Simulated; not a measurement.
Entries from a set of simulations; values are calculated unless marked as measured.

**Quasiparticle gap of Zr3N4 (I-43d)**

It takes space group I-43d (No. 220, cubic). Conventional cell: a = 6.740 Å, b = 6.740 Å, c = 6.740 Å, α = 90.00°, β = 90.00°, γ = 90.00°. Zr has 8 N at 2.19 to 2.49 Å nearest. Nearest to N lie 6 Zr at 2.19 to 2.49 Å. Farther neighbours and most contacts between anions are not listed.

```yaml
method: G0W0 on HSE06, plane waves, PAW; PAW set soft_1 (and 1 further level or step)
program: unnamed code
settings_of_one_run: cutoff 420 eV, 4×4×4 k-mesh, PAW set soft 1, empty bands 390, screening cutoff 108 eV, screening contour deformation, QP bands (v4, c4)
cost: 2 runs, 1.7 min in all on 1 × NVIDIA H100 80GB HBM3 (shared by 6 runs) with 2 threads of AMD EPYC 7R13 (Zen 3), shared host (the runs of this entry)
notes: In doubt: masses and optical values from hybrid runs of this build are listed as unsure (in some of the runs), which bears on the screening that GW takes from such a start. The cell and positions come from the Crystallography Open Database and are kept as given unless a step says otherwise. Limits: no spin-orbit coupling.
hse06_gap_over_mesh_and_listed_points: 1.571 eV, direct, at k = Γ
g0w0_hse06_gap_over_7_of_8_irreducible_mesh_points: 1.363 eV, direct, at k = Γ
gw_settings: 4×4×4 mesh, 390 empty bands, screening to 108 eV, PAW set soft_1 files
known_limits: finite bands, screening cutoff and k mesh; no spin-orbit coupling in G0W0
```

Over 7 of 8 irreducible mesh points the G0W0 gap is 1.363 eV, direct, at k = Γ. The HSE06 gap of this run on the mesh is 1.571 eV. The two states that bound the G0W0 gap lie that far apart at the start, so the correction of the gap is 1.363 − 1.571 = −0.208 eV. The valence state moves by 16.156 − 15.663 = +0.493 eV and the conduction state by 17.518 − 17.234 = +0.284 eV, on the run's own scale; how far single levels stand from their limit in bands is not shown.

[Paths, hosts, dates, memory and timing lines, banners, echoed tables and standing remarks are left out of the program output.]

[Logs are printed without paths, hosts, clocks, repeated set-up lines and the standing remarks that a program may print on its own settings, such as how far it seeks lower states.]

[Runs of the session that timed out or met a known fault of the program may be left out.]

[Cells called generated may have been cut or substituted from an entry of the Crystallography Open Database or the Materials Project.]

[Hosts, paths, dates, database ids (printed as entryN), source tags and the programs' standing remarks are cut or masked in the printed files.]
